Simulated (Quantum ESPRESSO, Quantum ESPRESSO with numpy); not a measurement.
# TiO2 (Anatase): band edges, effective masses and transport, part 2 of 2

How do electrons and holes move in TiO2 (Anatase)? Find the band edges, their curvature and the transport coefficients against doping.

Quantum ESPRESSO 7.5; DFT PBEsol, scalar-relativistic, plane waves, GBRV ultrasoft pseudopotentials.

So far. Step 6 (Bands along a path): On this path the gap is indirect, 2.10 eV, with the valence top between Γ and X and the conduction bottom at Γ. The least direct gap is 2.44 eV. Step 9 (Curvature at the band edges): The refined gap is 2.101 eV, 43 meV under the value on the ground-state mesh, which misses an extremum.

## Step 10: Boltzmann transport at constant relaxation time

Boltzmann transport with one relaxation time: doping only moves the chemical potential, and τ drops out of the Seebeck and Hall coefficients.

This step: DFT PBEsol, scalar-relativistic, plane waves, GBRV ultrasoft pseudopotentials (Quantum ESPRESSO with numpy post-processing).

This step gave:

```yaml
hole_density_of_states_mass_at_300_k: 4 m_e, all valleys
electron_density_of_states_mass_at_300_k: 0.88 m_e, all valleys; rough where light
gap_used: 2.101 eV
```

Rigid bands, constant relaxation time; rows that the mesh does not resolve are left out; y agrees with x. Transport, by row, the first 40 of 48 rows:

```
T (K)  doping (cm^-3, + holes)  mu - E_VBM (eV)  S x (uV/K)  S z (uV/K)  sigma/tau x (1/(Ω m s))  sigma/tau z (1/(Ω m s))  kappa_e/tau x (W/(m K s))  kappa_e/tau z (W/(m K s))  S² sigma/tau x (W/(m K² s))  S² sigma/tau z (W/(m K² s))  R_H, B along z (cm³/C)  Lorenz number (1e-8 V²/K²)  conductivity mass (m_e)  minority/majority carriers  mean S with tau ~ 1/DOS (uV/K)
  300                 -1.00e21            2.451       -28.4        -4.1                  4.81e19                  4.09e18                    3.44e14                    2.71e13                      3.88e10                     70300000                 -0.0063                        2.38                    0.844                    1.30e-42                             0.2
  300                 -3.00e20            2.272       -60.2       -56.9                  1.77e19                  1.80e18                    1.21e14                    1.22e13                      6.40e10                       5.84e9                 -0.0209                        2.28                    0.683                    4.50e-39                           -32.1
  300                 -1.00e20            2.181      -112.2      -111.1                  6.30e18                  6.59e17                    3.98e13                    4.07e12                      7.93e10                       8.13e9                 -0.0624                         2.1                    0.638                    4.60e-37                           -76.3
  300                 -3.00e19            2.123        -194      -193.6                  1.95e18                  2.04e17                    1.14e13                    1.18e12                      7.33e10                       7.64e9                  -0.208                        1.94                    0.619                    1.40e-35                          -150.5
  300                 -1.00e19            2.087      -281.2      -280.9                  6.55e17                  6.86e16                    3.70e12                    3.83e11                      5.18e10                       5.41e9                  -0.624                        1.88                    0.613                    1.80e-34                          -233.9
  300                 -3.00e18            2.052      -382.2        -382                  1.97e17                  2.06e16                    1.10e12                    1.14e11                      2.88e10                       3.01e9                   -2.08                        1.85                    0.611                    2.20e-33                          -333.3
  300                 -1.00e18            2.023        -476      -475.8                  6.58e16                  6.89e15                    3.65e11                    3.78e10                      1.49e10                       1.56e9                   -6.25                        1.85                     0.61                    2.10e-32                          -426.7
  300                 -1.00e17            1.963      -674.1      -673.9                  6.59e15                  6.89e14                    3.64e10                     3.78e9                       2.99e9                       3.13e8                   -62.5                        1.84                     0.61                    2.10e-30                          -624.5
  300                  1.00e17           0.1966       871.2         864                  1.40e15                  2.53e15                     8.98e9                    1.26e10                       1.06e9                       1.89e9                    59.3                        1.91                     1.59                    2.10e-30                           805.9
  300                  1.00e18            0.137       672.9       665.6                  1.40e16                  2.53e16                    8.98e10                    1.26e11                       6.34e9                      1.12e10                    5.93                        1.91                     1.59                    2.10e-32                           607.5
  300                  3.00e18           0.1085       578.3         571                  4.20e16                  7.58e16                    2.70e11                    3.79e11                      1.40e10                      2.47e10                    1.98                        1.92                     1.59                    2.30e-33                             513
  300                  1.00e19           0.0771         475       467.6                  1.40e17                  2.52e17                    9.00e11                    1.26e12                      3.15e10                      5.51e10                   0.593                        1.92                     1.59                    2.10e-34                           409.6
  300                  3.00e19           0.0479       381.7       373.9                  4.18e17                  7.54e17                    2.71e12                    3.79e12                      6.08e10                      1.05e11                   0.198                        1.93                      1.6                    2.20e-35                           316.2
  300                  1.00e20           0.0139       282.5       273.2                  1.37e18                  2.48e18                    9.12e12                    1.26e13                      1.10e11                      1.85e11                    0.06                        1.97                     1.62                    1.80e-36                           216.7
  300                  3.00e20          -0.0222       200.8       186.7                  3.97e18                  7.16e18                    2.78e13                    3.72e13                      1.60e11                      2.50e11                  0.0203                        2.05                     1.68                    1.50e-37                           134.1
  300                  1.00e21          -0.0764       133.8         104                  1.25e19                  2.12e19                    9.39e13                    1.14e14                      2.25e11                      2.30e11                 0.00624                        2.17                     1.83                    5.40e-39                            65.6
  600                 -1.00e21            2.439       -56.9       -28.9                  4.62e19                  3.77e18                    6.20e14                    4.62e13                      1.50e11                       3.14e9                -0.00636                        2.23                    0.879                    2.20e-21                            -8.9
  600                 -3.00e20            2.257      -111.8      -101.7                  1.69e19                  1.68e18                    2.08e14                    1.82e13                      2.11e11                      1.74e10                  -0.021                        2.04                    0.714                    2.50e-19                           -65.7
  600                 -1.00e20            2.153      -184.9      -178.7                  5.99e18                  6.12e17                    6.88e13                    6.35e12                      2.05e11                      1.96e10                 -0.0629                        1.91                    0.671                    5.60e-18                          -135.4
  600                 -3.00e19            2.072      -279.5      -274.6                  1.84e18                  1.89e17                    2.03e13                    1.91e12                      1.44e11                      1.43e10                  -0.209                        1.84                    0.656                    8.90e-17                          -227.4
  600                 -1.00e19             2.01      -371.4      -366.8                  6.17e17                  6.37e16                    6.74e12                    6.35e11                      8.51e10                       8.57e9                  -0.628                        1.81                    0.651                    8.90e-16                          -318.3
  600                 -3.00e18            1.946      -474.2      -469.7                  1.86e17                  1.92e16                    2.02e12                    1.90e11                      4.17e10                       4.23e9                   -2.09                         1.8                     0.65                    1.00e-14                          -420.6
  600                 -1.00e18            1.888      -568.5      -564.1                  6.19e16                  6.39e15                    6.72e11                    6.34e10                      2.00e10                       2.03e9                   -6.28                         1.8                    0.649                    9.40e-14                          -514.9
  600                 -1.00e17            1.769      -766.8      -762.4                  6.19e15                  6.39e14                    6.71e10                     6.34e9                       3.64e9                       3.72e8                   -62.8                         1.8                    0.649                    9.40e-12                          -713.1
  600                  1.00e17           0.4563        1004       947.1                  1.31e15                  1.85e15                    1.82e10                    1.36e10                       1.32e9                       1.66e9                    61.5                        1.86                     1.89                    9.40e-12                           904.5
  600                  1.00e18           0.3373       805.3       748.7                  1.31e16                  1.85e16                    1.82e11                    1.36e11                       8.50e9                      1.04e10                    6.15                        1.86                     1.89                    9.40e-14                           706.1
  600                  3.00e18           0.2804       710.6         654                  3.93e16                  5.56e16                    5.46e11                    4.09e11                      1.99e10                      2.38e10                    2.05                        1.86                     1.89                    1.00e-14                           611.5
  600                  1.00e19            0.218       607.1       550.3                  1.31e17                  1.85e17                    1.82e12                    1.36e12                      4.83e10                      5.60e10                   0.615                        1.86                     1.89                    9.40e-16                           507.9
  600                  3.00e19           0.1608       512.9       455.9                  3.93e17                  5.53e17                    5.46e12                    4.08e12                      1.03e11                      1.15e11                   0.205                        1.87                     1.89                    1.00e-16                           413.7
  600                  1.00e20            0.097       410.9       352.9                  1.31e18                  1.82e18                    1.81e13                    1.35e13                      2.21e11                      2.27e11                  0.0616                        1.87                      1.9                    9.00e-18                           311.6
  600                  3.00e20           0.0359       320.8       260.3                  3.90e18                  5.30e18                    5.40e13                    3.98e13                      4.02e11                      3.59e11                  0.0206                        1.88                     1.93                    9.20e-19                           221.7
  600                  1.00e21          -0.0403       230.3       162.8                  1.30e19                  1.59e19                    1.75e14                    1.25e14                      6.87e11                      4.22e11                  0.0062                        1.89                     2.02                    6.40e-20                           132.9
  900                 -1.00e21            2.417         -85       -55.7                  4.33e19                  3.42e18                    8.09e14                    5.92e13                      3.13e11                      1.06e10                -0.00653                        2.07                    0.939                    4.30e-14                           -22.7
  900                 -3.00e20            2.228      -153.5      -134.7                  1.57e19                  1.48e18                    2.69e14                    2.07e13                      3.71e11                      2.69e10                 -0.0215                        1.89                     0.77                    1.60e-12                           -95.5
  900                 -1.00e20            2.107      -234.8      -220.2                  5.56e18                  5.44e17                    9.07e13                    7.23e12                      3.06e11                      2.64e10                  -0.064                         1.8                    0.725                    2.30e-11                          -176.4
  900                 -3.00e19            1.999      -333.2      -320.1                  1.70e18                  1.69e17                    2.72e13                    2.20e12                      1.89e11                      1.73e10                  -0.213                        1.76                    0.709                    3.10e-10                          -274.3
  900                 -1.00e19             1.91      -426.3      -413.7                  5.72e17                  5.67e16                    9.05e12                    7.35e11                      1.04e11                       9.71e9                  -0.638                        1.74                    0.705                     2.90e-9                          -367.1
  900                 -3.00e18            1.815      -529.5        -517                  1.72e17                  1.71e16                    2.72e12                    2.21e11                      4.82e10                       4.56e9                   -2.13                        1.74                    0.703                     3.30e-8                          -470.2
  900                 -1.00e18             1.73        -624      -611.6                  5.73e16                  5.70e15                    9.05e11                    7.36e10                      2.23e10                       2.13e9                   -6.38                        1.74                    0.703                     3.00e-7                          -564.7
  900                 -1.00e17            1.551      -822.4      -809.7                  5.73e15                  5.70e14                    9.08e10                     7.62e9                       3.88e9                       3.74e8                   -63.8                        1.75                    0.702                     3.00e-5                            -763
```

Mean of the diagonal. Seebeck coefficient against p-type doping:

```
p-type doping (cm^-3)  300 K (μV/K)  600 K (μV/K)  900 K (μV/K)
               1.0e17           869           985          1043
               1.0e18           670           786           845
               3.0e18           576           692           750
               1.0e19           473           588           647
               3.0e19           379           494           552
               1.0e20           279           392           449
               3.0e20           196           301           356
               1.0e21           124           208           256
```

The density of states has structure finer than the step of the table below, so its rows give means over 0.1 eV, whole bins alone (the curve runs from -1.5 to 3.6 eV). Peaks (eV: height): -1.02: 7.36, -0.84: 8.68, -0.70: 8.93, 3.24: 11.9.

The density of states by energy, zero at the valence-band maximum; means over each step:

```
energy (eV)  density of states (states/eV/cell)
       -1.4                                4.21
       -1.3                                3.68
       -1.2                                3.68
       -1.1                                5.00
       -1.0                                6.48
       -0.9                                4.82
       -0.8                                6.95
       -0.7                                8.30
       -0.6                                6.84
       -0.5                                4.97
       -0.4                                4.92
       -0.3                                4.62
       -0.2                                3.41
       -0.1                                1.51
        0.0                               0.274
        0.1                                   0
        0.2                                   0
        0.3                                   0
        0.4                                   0
        0.5                                   0
        0.6                                   0
        0.7                                   0
        0.8                                   0
        0.9                                   0
        1.0                                   0
        1.1                                   0
        1.2                                   0
        1.3                                   0
        1.4                                   0
        1.5                                   0
        1.6                                   0
        1.7                                   0
        1.8                                   0
        1.9                                   0
        2.0                                   0
        2.1                              0.0287
        2.2                               0.128
        2.3                               0.207
        2.4                               0.296
        2.5                               0.438
        2.6                               0.618
        2.7                               0.859
        2.8                                1.29
        2.9                                2.44
        3.0                                4.75
        3.1                                5.77
        3.2                                9.09
        3.3                                8.26
        3.4                                6.25
        3.5                                6.25
```

Settings: bands on 12×12×12 points, 1020 star functions (5 a point), sums on 77×77×99; no shift of the gap.

The thermal density-of-states mass of electrons, 0.88 mₑ, agrees with 0.84 mₑ from the curvature and the valley count.

## Step 11: Summary of results

* gap: 2.101 eV, indirect
* valence-band maximum: Γ–X at 0.87
* conduction-band minimum: Γ
* electron masses (mₑ): 0.394, 0.394, 3.86
* hole masses (mₑ): 0.899, 1.71, 2.24
* hole valleys: 4
* Seebeck coefficient at 300 K, n-type 1e19 cm⁻³ (x, y, z): -281, -281, -281 µV/K
* Seebeck coefficient at 300 K, p-type 1e19 cm⁻³ (x, y, z): 475, 475, 468 µV/K

**Reading.** TiO2 (Anatase) has an indirect gap of 2.10 eV at this level, from Γ–X at 0.87 to Γ, with conductivity masses of 0.56 mₑ (from the curvature) for electrons and 1.4 mₑ for holes. The conduction valley is strongly anisotropic: its heaviest mass is 9.8 times its lightest. At 1e20 cm⁻³ and 300 K the power factor over τ is larger for holes, by a factor of 2.4; equal relaxation times are assumed, which favours heavy bands. Between 1e17 and 1e18 cm⁻³ the Seebeck coefficient of holes falls by 198 µV/K, the (k/e) ln 10 = 198 µV/K a decade of a non-degenerate gas. Semilocal functionals usually give gaps that are too small, and light masses that are too light along with them.

Comparison with the measured values:

```
                 quantity  measured  PBEsol GBRV ultrasoft, Quantum ESPRESSO
band gap (least gap) (eV)      3.22                          2.10 (-1.12 eV)
```

Measured values from pmc:7353264 (2020).

How well it matches: The band gap is off by -1.12 eV: a clear miss. Local and semilocal functionals usually give gaps below the measured ones. An optical gap can lie under the band gap by the exciton's binding. Zero-point and thermal motion shift the measured gap.

Wall times in the study that this comes from, which may hold more runs than are used here (Quantum ESPRESSO's pw.x, PBEsol, TiO2, 6 atoms, cutoff 45 Ry), all on 4 MPI ranks of Arm Neoverse V1, shared host:

| run | k-mesh | dense mesh | runs | wall time |
| --- | --- | --- | --- | --- |
| SCF | 6×6×6 | – | 1 | 27 s |
| cell relaxation | 8×8×8 | – | 1 | 7.2 min |
| SCF | 8×8×8 | – | 1 | 70 s |
| states at fixed density | 12×12×12 | 12×12×12 | 1 | 54 s |
| bands at fixed density | – | – | 4 | 7.7 to 57 s each |

Each time is that of one step. Some steps read the files of earlier runs, which need not all be listed here.

[Launcher and loader lines and one remark on files are left out of these logs.]

[Logs are printed without paths, hosts, clocks, repeated set-up lines and the standing remarks that a program may print on its own settings, such as how far it seeks lower states.]

[Hosts, paths, dates, database ids (printed as entryN), source tags and the programs' standing remarks are cut or masked in the printed files.]
